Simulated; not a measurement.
**ZnSe (Stilleite, F-43m): modes against biaxial strain in the (111) plane**

Aim: how do the optical modes of ZnSe (Stilleite, F-43m) shift and split under this strain?

Main program and level: unnamed code; DFT PBE, scalar-relativistic, plane waves, PAW; PAW set soft_1.

This is a report of a sequence of runs, with most program output left out.

## 1. The structure

Symmetry: F-43m, No. 216, cubic system. Conventional cell: a = 5.668 Å, b = 5.668 Å, c = 5.668 Å, α = 90.00°, β = 90.00°, γ = 90.00°. Nearest to Zn lie 4 Se at 2.45 Å. Nearest to Se lie 4 Zn at 2.45 Å. Farther neighbours and most contacts between anions are not listed.

## 2. Relaxation

Harmonic phonons are second derivatives at a point where the forces vanish, and they are wanted at zero stress, so atoms and cell are relaxed first.

input.yaml reads:

```yaml
crystal:
  lattice:
    - [0.0, 2.8338, 2.8338]
    - [2.8338, 0.0, 2.8338]
    - [2.8338, 2.8338, 0.0]
  atoms:
    - { symbol: Zn, position: [0.0, 0.0, 0.0] }
    - { symbol: Se, position: [0.75, 0.75, 0.75] }
kpoints:
  mp_grid: { grid: [8, 8, 8] }
hamiltonian:
  xc: pbe
  pseudopotentials: { kind: paw, paw: { folder: soft_1 } }
scf:
  occupations: { method: gaussian, width: 0.02 }
output:
  forces: true
  stress: true
  eigenvalues: true
  write_density: true
  write_potential: true
  elf: true
  volumetric_format: npy
relax:
  adjacent_minimum: "off"
  f_tol: 0.005
  max_steps: 80
  cell: { stress_tol: 0.05 }
```

Launch:

```bash
$ dft run input.yaml --threads 4 --pin off --max-ram 10240MiB --backend cpu --events-out ev --progress --plain --runs-dir out
```

It took 9.2 s on 4 threads of AMD EPYC (Zen 3), shared host; peak memory 0.4 GiB; 22 s of CPU time.

Relaxation path:

| step | energy less that of the first step (eV) | largest force component (eV/Å) | pressure (GPa) | volume (Å³) |
| --- | --- | --- | --- | --- |
| 1 | 0.0000 | 0.0000 | 2.11 | 45.51 |
| 2 | -0.0090 | 0.0000 | 0.53 | 46.67 |
| 3 | -0.0095 | 0.0000 | 0.03 | 47.08 |
| 4* | -0.0101 | 0.0000 | 0.03 | 47.08 |

Relaxation steps marked * repeat the geometry before them on a plane-wave basis chosen anew for their cell, so energy and pressure can jump there.

Forces are held to the 24 operations that the run works with; a distortion that breaks them can't arise in this run.

| conventional cell, symmetrised | before | after | change |
| --- | --- | --- | --- |
| a (Å) | 5.668 | 5.732 | +1.1 % |
| b (Å) | 5.668 | 5.732 | +1.1 % |
| c (Å) | 5.668 | 5.732 | +1.1 % |
| volume (Å³/atom) | 22.76 | 23.54 | +3.4 % |

Final coordinates:

```
Zn Se
1.0
     0.00000    2.86595    2.86595
     2.86595    0.00000    2.86595
     2.86595    2.86595    0.00000
Zn Se
1 1
Direct
  0.00000 0.00000 0.00000
  0.75000 0.75000 0.75000
```

Numbers from this step:

* pressure: 0.02879 GPa
* gap on the k-mesh: 1.151 eV
* volume per atom: 23.54 Å³

Valence density in the ac plane of a cell with a along [110], b along [-110] and c along [001] of the cube at fractional y = 0.000, with atoms of Zn and Se within 0.2 Å of it. It is the smooth field of the valence electrons, not physical close to the nuclei.

Ten steps, logarithmic in the rise over the least value, from '_' (0 e/Å³) to '@' (43 e/Å³), each cell a mean:
```
%%++..____________..++%%##--..__________..--##
--::..____________..::----..______________..--
..____________________....__________________..
______________________________________________
______________________________________________
______________________________________________
______________________________________________
______________________________________________
__________....__________________......________
______....::::....____________..::::::..______
______..--****--..__________..::++**++::..____
____..::++@@@@++::..________..--##@@##--..____
____..::==%%%%==::..________..--**%%**--..____
::......::====::......::......::--==--::......
**--................--**++::..............::++
@@**::..________..::**@@%%--..__________..--%%
```
Columns run along a (8.1 Å), rows up along c (5.7 Å), edges of the conventional cell, whose origin can differ from the input's. Atoms in or near the plane, at fractional coordinates: Zn at (0.50, 0.00), Zn at (0.00, 0.00), Se at (0.75, 0.25), Se at (0.25, 0.25).

ELF in the ac plane of a cell with a along [110], b along [-110] and c along [001] of the cube at fractional y = 0.000, with atoms of Zn and Se within 0.2 Å of it. It is the smooth field of the valence electrons, not physical close to the nuclei.

Ten even steps from '_' (0.00) to '@' (0.80), each cell a mean:
```
____..::::----::::..______..::::------::::..__
....::....____....::..__....::....__....::....
..::....________....::........__________......
......____________............__________......
..____________________....__________________..
______________________________________________
________........________________......________
______::--++++--..__________..::==++==::..____
____::++##%%%%##++::______..==**%%%%%%**--..__
__..++%%@@@@@@@@%%++..____--**%%@@@@@@%%**--__
__--##@@%%****%%%%##--__..++%%@@##++##@@%%++..
..==%%@@##::::##@@%%==..::**@@%%==..==%%@@**::
::--##@@%%--==%%@@##--::::++@@@@++--**@@@@++::
..::==@@@@%%%%@@@@==::....--##@@@@%%@@@@##--..
__..::**@@@@@@@@**::..____..==%%@@@@@@%%--..__
____..--**####**--..______..::==######==::____
```
Columns run along a (8.1 Å), rows up along c (5.7 Å), edges of the conventional cell, whose origin can differ from the input's. Atoms in or near the plane, at fractional coordinates: Zn at (0.50, 0.00), Zn at (0.00, 0.00), Se at (0.75, 0.25), Se at (0.25, 0.25).

Electrostatic potential energy in the ac plane of a cell with a along [110], b along [-110] and c along [001] of the cube at fractional y = 0.000, with atoms of Zn and Se within 0.2 Å of it. With pseudopotentials it is smooth inside the atoms' cores, unlike the true potential.

Ten even steps from '0' (-49 eV) to '9' (11 eV), each cell a mean:
```
01699999951003899999830
24899999984236999999963
78999999998789999999998
99999999999999999999999
99999999999999999999999
99999999999999999999999
99999999999999999999999
99999999999999999999999
99999889999999999899999
99987667999999986668999
99976776799999867876899
99967997799999869996899
99877997799999868986899
57886666887568876667886
02788778872014888788841
00589999850002799999720
```
Columns run along a (8.1 Å; values clipped at the 3rd and 97th percentile), rows up along c (5.7 Å), edges of the conventional cell, whose origin can differ from the input's. Atoms in or near the plane, at fractional coordinates: Zn at (0.50, 0.00), Zn at (0.00, 0.00), Se at (0.75, 0.25), Se at (0.25, 0.25).

In this step the volume went from 22.76 to 23.54 Å³/atom.

## 3. Tight relaxation

A first tight relaxation and response on 8×8×8 k points, not shown, drew a warning on the mesh, so the tight relaxation is repeated on 12×12×12 points.

input.yaml reads:

```yaml
crystal:
  lattice:
    - [0.0, 2.8663145182, 2.8663145182]
    - [2.8663145182, 0.0, 2.8663145182]
    - [2.8663145182, 2.8663145182, 0.0]
  atoms:
    - { symbol: Zn, position: [0.0, 0.0, 0.0] }
    - { symbol: Se, position: [0.75, 0.75, 0.75] }
kpoints:
  mp_grid: { grid: [12, 12, 12] }
hamiltonian:
  xc: pbe
  pseudopotentials: { kind: paw, paw: { folder: soft_1 } }
scf:
  occupations: { method: fixed }
output:
  forces: true
  stress: true
  eigenvalues: true
relax:
  adjacent_minimum: "off"
  f_tol: 0.001
  max_steps: 60
  cell: { stress_tol: 0.01 }
```

Elapsed: 7.6 s, on 4 threads; peak memory 0.44 GiB.

Little changed from the start: no atom moved by 0.005 Å and no cell edge by 0.1 %.

Numbers from this step:

```yaml
pressure: 0.007079 GPa
gap_on_the_k_mesh: 1.150 eV
volume_per_atom: 23.55 Å³
```

The forces vanish by symmetry and the pressure is 0.007 GPa, within the tolerances set. The cell now holds 23.55 Å³/atom.

## 4. Zone-centre response at rest

The modes at rest are the reference of the series, and the response to a field gives the dielectric tensor and the Born charges.

Edit input.yaml of step 3 so:

```diff
@@ -16,9 +16,6 @@
 output:
-  forces: true
-  stress: true
   eigenvalues: true
-relax:
-  adjacent_minimum: "off"
-  f_tol: 0.001
-  max_steps: 60
-  cell: { stress_tol: 0.01 }
+phonons:
+  method: dfpt
+  dielectric: true
+  rigid_motions: translations
```

It took 1.9 min on 4 threads; peak memory 1.4 GiB; 6.5 min of CPU time.

This step gave:

```yaml
sum_rule_residual_before_enforcement: 2.97e-5 eV/Å²
miss_of_the_charge_sum_rule: 6.24e-4 e
estimated_error_of_the_dielectric_tensor: 0.02015
estimated_error_of_the_born_charges: 0.01689 e
point_group: -43m
highest_optical_mode_at_the_zone_centre_no_lo_to_term: 194.6 cm⁻¹
lowest_optical_zone_centre_mode: 194.6 cm⁻¹
mean_high_frequency_dielectric_constant: 7.362
largest_born_charge_third_of_the_trace: 2.100 e
mean_static_dielectric_constant: 10.76
top_of_the_zone_centre_spectrum_with_the_field: 235.3 cm⁻¹
```

Without the LO-TO term. Patterns of degenerate modes are one choice out of their space. Modes at Γ, with each element's share of the kinetic energy:

| mode | frequency (cm⁻¹) | symmetry | Zn % | Se % |
| --- | --- | --- | --- | --- |
| 1 | 0.0 | acoustic | 45 | 55 |
| 2 | 0.0 | acoustic | 45 | 55 |
| 3 | 0.0 | acoustic | 45 | 55 |
| 4 | 194.6 | T2 | 55 | 45 |
| 5 | 194.6 | T2 | 55 | 45 |
| 6 | 194.6 | T2 | 55 | 45 |

Displacements in mode 6 (194.6 cm⁻¹), the largest set to 1:
```
Zn1  0.00 -0.06  1.00
Se2  0.00  0.05 -0.83
```

Optical modes at the zone centre, without and with the macroscopic field of the longitudinal modes; each column is sorted by frequency, so a row need not hold one and the same mode. Modes with and without the field, by row:

| rank among optical modes | no field (cm⁻¹) | q along (1, 0, 0) (cm⁻¹) |
| --- | --- | --- |
| 1 | 194.6 | 194.6 |
| 2 | 194.6 | 194.6 |
| 3 | 194.6 | 235.3 |

Born charge (rows field, columns displacement) (e), principal values of the symmetric part by kind of site:

| atom | atoms with these values | low | middle | high | mean |
| --- | --- | --- | --- | --- | --- |
| Zn1 | 1 | 2.10 | 2.10 | 2.10 | 2.10 |
| Se2 | 1 | -2.10 | -2.10 | -2.10 | -2.10 |

In full for Se2:

```
-2.10  0.00  0.00
 0.00 -2.10  0.00
 0.00  0.00 -2.10
```

High-frequency dielectric tensor:

```
7.36 0.00 0.00
0.00 7.36 0.00
0.00 0.00 7.36
```

Static dielectric tensor (ions relaxed, fixed cell):

```
10.76  0.00  0.00
 0.00 10.76  0.00
 0.00  0.00 10.76
```

Transverse modes. Infrared lines, with heights relative to the strongest:

| position (cm⁻¹) | label | relative intensity |
| --- | --- | --- |
| 195 | T2 | 100 |

Before it was imposed, the acoustic sum rule was missed by 3.0e-5 eV/Å² and the charge sum rule by 6.2e-4 e. Small misses are needed for a sound result but don't prove that mesh and cutoff are converged. The lowest optical mode is real, 195 cm⁻¹.

The log warns of the k mesh: “the force constants stand on the 12×12×12 k-mesh, whose period is 12.09 times the interband length at k = (0.0000, 0.0000, 0.0000), direct gap 1.150 eV, under 14: take them and everything formed from them as unconverged”. So the frequencies of this run count as unconverged too.

## 5. Relaxation of a member: biaxial strain of +4 % in the (111) plane

The cell takes a biaxial strain of +4 % in the (111) plane. The strained lengths are held, while the rest of the cell and the atoms relax.

input.yaml reads:

```yaml
crystal:
  lattice:
    - [-0.1091458941, 2.8718212047, 2.8718212047]
    - [2.8718212047, -0.1091458941, 2.8718212047]
    - [2.8718212047, 2.8718212047, -0.1091458941]
  atoms:
    - { symbol: Zn, position: [0.0022820631, 0.0022820631, 0.0022820631] }
    - { symbol: Se, position: [0.7477179369, 0.7477179369, 0.7477179369] }
  conventional_axes: [[-1, 1, 0], [0, -1, 1], [1, 1, 1]]
kpoints:
  mp_grid: { grid: [12, 12, 12] }
hamiltonian:
  xc: pbe
  pseudopotentials: { kind: paw, paw: { folder: soft_1 } }
scf:
  occupations: { method: gaussian, width: 0.02 }
output:
  forces: true
  stress: true
  eigenvalues: true
relax:
  adjacent_minimum: "off"
  f_tol: 0.001
  max_steps: 60
  cell: { stress_tol: 0.01, fix: [a, b, gamma] }
```

Wall time 30 s (4 threads); peak memory 0.56 GiB; 1.8 min of CPU time.

Step by step:

| step | energy less that of the first step (eV) | largest force component (eV/Å) | pressure (GPa) | volume (Å³) |
| --- | --- | --- | --- | --- |
| 1 | 0.0000 | 0.0150 | -2.94 | 50.07 |
| 2 | -0.0006 | 0.0031 | -2.75 | 49.82 |
| 3 | -0.0006 | 0.0008 | -2.73 | 49.80 |
| 4* | -0.0005 | 0.0008 | -2.72 | 49.80 |

Relaxation steps marked * repeat the geometry before them on a plane-wave basis chosen anew for their cell, so energy and pressure can jump there.

Forces are held to the 6 operations that the run works with; a distortion that breaks them can't arise in this run.

| conventional cell, symmetrised | before | after | change |
| --- | --- | --- | --- |
| a (Å) | 4.216 | 4.216 | -0.0 % |
| b (Å) | 4.216 | 4.216 | -0.0 % |
| c (Å) | 9.759 | 9.706 | -0.5 % |
| volume (Å³/atom) | 25.03 | 24.90 | -0.5 % |

The relaxed structure:

```
Zn Se
1.0
    -0.11941    2.86156    2.86156
     2.86156   -0.11941    2.86156
     2.86156    2.86156   -0.11941
Zn Se
1 1
Direct
  0.00291 0.00291 0.00291
  0.74709 0.74709 0.74709
```

This step gave:

```yaml
pressure: -2.725 GPa
gap_on_the_k_mesh: 0.7907 eV
volume_per_atom: 24.90 Å³
```

The largest force component left is 0.79 meV/Å.

## 6. Zone-centre modes of the member: biaxial strain of +4 % in the (111) plane

The zone-centre modes follow for biaxial strain of +4 % in the (111) plane, with the response to a field.

input.yaml, the sections that differ from step 5:

```yaml
crystal:
  lattice:
    - [-0.1194102833, 2.8615568155, 2.8615568155]
    - [2.8615568155, -0.1194102833, 2.8615568155]
    - [2.8615568155, 2.8615568155, -0.1194102833]
  atoms:
    - { symbol: Zn, position: [0.0029068247, 0.0029068247, 0.0029068247] }
    - { symbol: Se, position: [0.7470931753, 0.7470931753, 0.7470931753] }
scf:
  occupations: { method: fixed }
output:
  eigenvalues: true
phonons:
  method: dfpt
  dielectric: true
  rigid_motions: translations
# kpoints, hamiltonian: as in step 5
# relax: removed
```

The job ended after 2.3 min (4 threads; peak memory 1.8 GiB).

Numbers from this step:

* sum-rule residual before enforcement: 6.16e-5 eV/Å²
* miss of the charge sum rule: 4.24e-4 e
* estimated error of the dielectric tensor: 0.02202
* estimated error of the Born charges: 0.01694 e
* point group: 3m
* highest optical mode at the zone centre (no LO-TO term): 189.9 cm⁻¹
* lowest optical zone-centre mode: 167.4 cm⁻¹
* mean high-frequency dielectric constant: 7.671
* largest Born charge (third of the trace): 2.192 e
* mean static dielectric constant: 12.11
* top of the zone-centre spectrum with the field: 220.5 cm⁻¹

Without the LO-TO term. Patterns of degenerate modes are one choice out of their space. Modes at Γ, with each element's share of the kinetic energy:

| mode | frequency (cm⁻¹) | symmetry | Zn % | Se % |
| --- | --- | --- | --- | --- |
| 1 | 0.0 | acoustic | 45 | 55 |
| 2 | 0.0 | acoustic | 45 | 55 |
| 3 | 0.0 | acoustic | 45 | 55 |
| 4 | 167.4 | E | 55 | 45 |
| 5 | 167.4 | E | 55 | 45 |
| 6 | 189.9 | A1 | 55 | 45 |

Displacements in mode 5 (167.4 cm⁻¹), the largest set to 1:
```
Zn1 -0.46  1.00 -0.54
Se2  0.38 -0.83  0.44
```

Displacements in mode 6 (189.9 cm⁻¹), the largest set to 1:
```
Zn1  1.00  1.00  1.00
Se2 -0.83 -0.83 -0.83
```

Transverse modes. Infrared lines, with heights relative to the strongest:

| position (cm⁻¹) | label | relative intensity |
| --- | --- | --- |
| 167 | E | 100 |
| 190 | A1 | 41 |

Without the LO-TO term the lowest optical mode is real, 167 cm⁻¹, and the highest lies at 189.9 cm⁻¹.

The log warns of the k mesh: “the force constants stand on the 12×12×12 k-mesh, whose period is 11.09 times the interband length at k = (0.0000, 0.0000, 0.0000), direct gap 0.791 eV, under 14: take them and everything formed from them as unconverged”. So the frequencies of this run count as unconverged too.

## 7. A member of the series: biaxial strain of -4 % in the (111) plane

The cell takes a biaxial strain of -4 % in the (111) plane. The strained lengths are held, while the rest of the cell and the atoms relax.

input.yaml reads:

```yaml
crystal:
  lattice:
    - [0.1124822208, 2.8641441582, 2.8641441582]
    - [2.8641441582, 0.1124822208, 2.8641441582]
    - [2.8641441582, 2.8641441582, 0.1124822208]
  atoms:
    - { symbol: Zn, position: [-0.0028266423, -0.0028266423, -0.0028266423] }
    - { symbol: Se, position: [0.7528266423, 0.7528266423, 0.7528266423] }
  conventional_axes: [[-1, 1, 0], [0, -1, 1], [1, 1, 1]]
kpoints:
  mp_grid: { grid: [12, 12, 12] }
hamiltonian:
  xc: pbe
  pseudopotentials: { kind: paw, paw: { folder: soft_1 } }
scf:
  occupations: { method: gaussian, width: 0.02 }
output:
  forces: true
  stress: true
  eigenvalues: true
relax:
  adjacent_minimum: "off"
  f_tol: 0.001
  max_steps: 60
  cell: { stress_tol: 0.01, fix: [a, b, gamma] }
```

The job ended after 37 s (4 threads; peak memory 0.55 GiB).

[end of part 1 of 2]

[Logs are printed without paths, hosts, clocks, repeated set-up lines and the standing remarks that a program may print on its own settings, such as how far it seeks lower states.]

[Hosts, paths, dates, database ids (printed as entryN), source tags and the programs' standing remarks are cut or masked in the printed files.]
